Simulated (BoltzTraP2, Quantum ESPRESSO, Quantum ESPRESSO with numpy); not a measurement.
# What limits the mobility in BN, part 2 of 2

Estimate the carrier mobilities of BN from masses, dielectric constants, phonons and deformation potentials.

Quantum ESPRESSO 7.5; DFT LDA, scalar-relativistic, plane waves, PseudoDojo norm-conserving pseudopotentials.

So far, mean eps_0 (ions relaxed, fixed cell): step 6 (dynmat.x) 6.88.

## (8) Polaron and mobility models

The masses and dielectric data now enter closed formulas: Feynman's polaron for polar coupling, and, with the potentials and the stiffness, relaxation times for acoustic, polar and impurity scattering.

This step: DFT LDA, scalar-relativistic, plane waves, PseudoDojo norm-conserving pseudopotentials (Quantum ESPRESSO with numpy post-processing).

This step gave:

```
electron hydrogenic level          : 112 meV, effective-mass donor or acceptor, conductivity mass and static constant
electron bohr radius               : 9.38 Å
hole hydrogenic level              : 178 meV, effective-mass donor or acceptor, conductivity mass and static constant
hole bohr radius                   : 5.88 Å
Fröhlich estimate of the gap shift : -174.8 meV, zero-point, weak-coupling estimate
Wannier exciton binding            : 157, 68.6 meV, with eps_inf and with eps_static
```

Parabolic valleys; elastic rates added, polar scattering with in-scattering (Rode's ladder). Electrons at 300 K, model:

```csv
n = N_ionised (cm^-3),mobility (cm²/Vs),|S| (uV/K),conductivity (S/cm),power factor (uW/cm K²)
1.00e15,2540,1048,0.408,0.448
1.00e16,2010,868,3.21,2.42
1.00e17,1060,701,16.9,8.33
1.00e18,366,524,58.7,16.1
1.00e19,159,310,254,24.4
1.00e20,101,113,1610,20.7
```

Parabolic valleys; elastic rates added, polar scattering with in-scattering (Rode's ladder). Holes at 300 K, model:

```csv
n = N_ionised (cm^-3),mobility (cm²/Vs),|S| (uV/K),conductivity (S/cm),power factor (uW/cm K²)
1.00e15,1530,1145,0.245,0.322
1.00e16,1270,961,2.04,1.88
1.00e17,721,793,11.6,7.26
1.00e18,248,620,39.8,15.3
1.00e19,86,414,138,23.6
1.00e20,62.5,188,1000,35.3
```

Isotropic Froehlich model, one effective LO mode; binding, v, w, mass and radius near 0 K, while the mobility takes v and w at 300 K. Polarons, by row:

```csv
carrier,Froehlich alpha,alpha hw (meV),Feynman binding energy (meV),v,w,model mass v²/w² (band masses),radius (Å),Hellwarth mobility at 300 K (cm²/Vs)
electron,0.461,71.8,72.5,3,2.89,1.08,28.3,1750
hole,0.664,103,105,3.02,2.86,1.11,16.3,729
```

300 K, model. The mobility by carriers; values in cm²/Vs:

```csv
carriers (cm^-3),"electron, mobility","hole, mobility"
1.0e15,2540,1530
1.0e16,2010,1270
1.0e17,1060,721
1.0e18,366,248
1.0e19,159,86
1.0e20,101,62.5
```

Models at n = N_ionised = 1e16 cm^-3; no intervalley or optical deformation scattering. The electron mobility by temperature; values in cm²/Vs:

```csv
temperature (K),Hellwarth polaron,acoustic,polar optical,impurity,total
100,1.1e8,20800,1.6e9,5230,3410
150,3.8e5,11300,4.0e6,8270,3570
200,24600,7360,2.0e5,11600,3240
300,1750,4010,10100,18900,2010
400,496,2600,2160,27000,994
500,240,1860,822,35700,516
700,108,1120,253,54600,197
```

Models at n = N_ionised = 1e16 cm^-3; no intervalley or optical deformation scattering. Table of hole mobility by temperature; values in cm²/Vs:

```csv
temperature (K),Hellwarth polaron,acoustic,polar optical,impurity,total
100,4.5e7,14400,6.9e8,4120,2570
150,1.6e5,7820,1.7e6,6640,2640
200,10300,5080,87300,9400,2350
300,729,2760,4390,15500,1270
400,207,1800,942,22300,545
500,100,1280,358,29600,261
700,45,776,110,45600,93.4
```

Formulas: α = (e²/4πε₀ħ)(1/ε∞ − 1/ε₀)√(m/2ħω) with the density-of-states mass of one valley; Feynman's variational v and w at temperature (Ōsaka), with Hellwarth's mobility on the conductivity mass; acoustic rate ∝ D² kT g(E)/C; Brooks–Herring impurities; elastic rates added at each energy, and the polar term solved with its in-scattering on Rode's ladder of energies E ± ħω; hydrogenic level 13.6 eV · m/ε₀² on the conductivity mass. The relaxation-time rows were computed again from the same inputs, since a first pass had left out the in-scattering and read low.

The models took:

| Property | Result |
| --- | --- |
| masses from | DFT LDA, scalar-relativistic, plane waves, PseudoDojo norm-conserving pseudopotentials  |
| coupling from | DFT LDA, scalar-relativistic, plane waves, PseudoDojo norm-conserving pseudopotentials  |
| ε∞ | 4.543  |
| ε static | 6.878  |
| LO energy | 155.7 meV, effective (Hellwarth-Biaggio B) |
| longitudinal modulus | 860.8 GPa |
| potential reference | electrostatic potential at the nuclei  |
| electron DOS mass | 0.436 m_e, one valley and band |
| electron conductivity mass | 0.388 m_e |
| electron valleys or bands | 3  |
| electron deformation potential | 10.84 eV (0.5 at least) |
| hole DOS mass | 0.904 m_e, one valley and band |
| hole conductivity mass | 0.619 m_e |
| hole valleys or bands | 3  |
| hole deformation potential | 5.98 eV (0.5 at least) |

## (9) What came out

| Quantity | Value |
| --- | --- |
| electron polaron | α = 0.461, binding 72.5 meV, Hellwarth mobility (polar modes) 1750 cm²/Vs at 300 K |
| hole polaron | α = 0.664, binding 105 meV, Hellwarth mobility (polar modes) 729 cm²/Vs at 300 K |
| electron mobility, model, 300 K, 1e17 cm⁻³ | 1060 cm²/Vs |
| hole mobility, model, 300 K, 1e17 cm⁻³ | 721 cm²/Vs |
| electron hydrogenic level | 112 meV, effective-mass donor or acceptor, conductivity mass and static constant |
| electron bohr radius | 9.38 Å |
| hole hydrogenic level | 178 meV, effective-mass donor or acceptor, conductivity mass and static constant |
| hole bohr radius | 5.88 Å |
| Fröhlich estimate of the gap shift | -174.8 meV, zero-point, weak-coupling estimate |
| Wannier exciton binding | 157, 68.6 meV, with eps_inf and with eps_static |

In words: The relaxation-time mobilities include in-scattering, computed again from the inputs after a first pass without it. Both carriers couple weakly to the polar modes (α under 1), and a band picture holds. The continuum model cannot tell whether a carrier traps itself on a few atoms, as holes do in many halides and oxides. Two models stand side by side: the polaron model dresses the carrier and counts polar modes alone, while the relaxation-time model keeps the bare mass and adds acoustic and impurity scattering, so their mobilities need not agree. Hellwarth's formula also reads low where kT is well under the phonon energy, by about 3kT/2ħω. For electrons at 300 K and 1e16 cm⁻³ the acoustic scattering limits the model's mobility. For holes at 300 K and 1e16 cm⁻³ the acoustic scattering limits the model's mobility. These are closed-form models on parabolic, isotropic bands, good for trends. They leave out intervalley, optical deformation and piezoelectric scattering, so where polar coupling is weak the mobilities can be several times too high, for holes up to ten times. Semilocal functionals usually give gaps that are too small, and light masses that are too light along with them. Without spin–orbit coupling the valence top is threefold; the coupling would split off one band and change the heavy-hole masses.

Computed beside measured:

| quantity | measured | LDA PseudoDojo norm-conserving, Quantum ESPRESSO |
| --- | --- | --- |
| Raman mode, TO phonon at Gamma (cm⁻¹) | 1056 | 1021 (-3.4 %) |

Measured values from arxiv:1812.11146 (2018).

How well it matches: The Raman mode is off by -3.4 %: fair agreement. The grades are ours: good and fair within 3 and 7 % for the Raman mode. Zero-point motion and thermal motion are not in the computed Raman mode.

Wall times in the study that this comes from, which may hold more runs than are used here (LDA, BN, 2 atoms, cutoff 84 Ry), on shared hosts:

| program | run | k-mesh | hardware | runs | wall time |
| --- | --- | --- | --- | --- | --- |
| Quantum ESPRESSO's pw.x | SCF | 12×12×12 | 8 MPI ranks of Arm Neoverse V2 | 1 | 2.2 s |
| Quantum ESPRESSO's pw.x | bands at fixed density | – | 8 MPI ranks of Arm Neoverse V2 | 1 | 2.2 s |
| Quantum ESPRESSO's ph.x | phonons by linear response | 12×12×12 | 8 MPI ranks of Arm Neoverse V2 | 1 | 12 s |
| Quantum ESPRESSO's dynmat.x | zone-centre modes, IR and Raman | 12×12×12 | 1 thread of Arm Neoverse V2 | 2 | 0.47 s each |

Each time is that of one step. Some steps read the files of earlier runs, which need not all be listed here.

[Launcher and loader lines and one remark on files are left out of these logs.]

[Logs are printed without paths, hosts, clocks, repeated set-up lines and the standing remarks that a program may print on its own settings, such as how far it seeks lower states.]

[Hosts, paths, dates, database ids (printed as entryN), source tags and the programs' standing remarks are cut or masked in the printed files.]
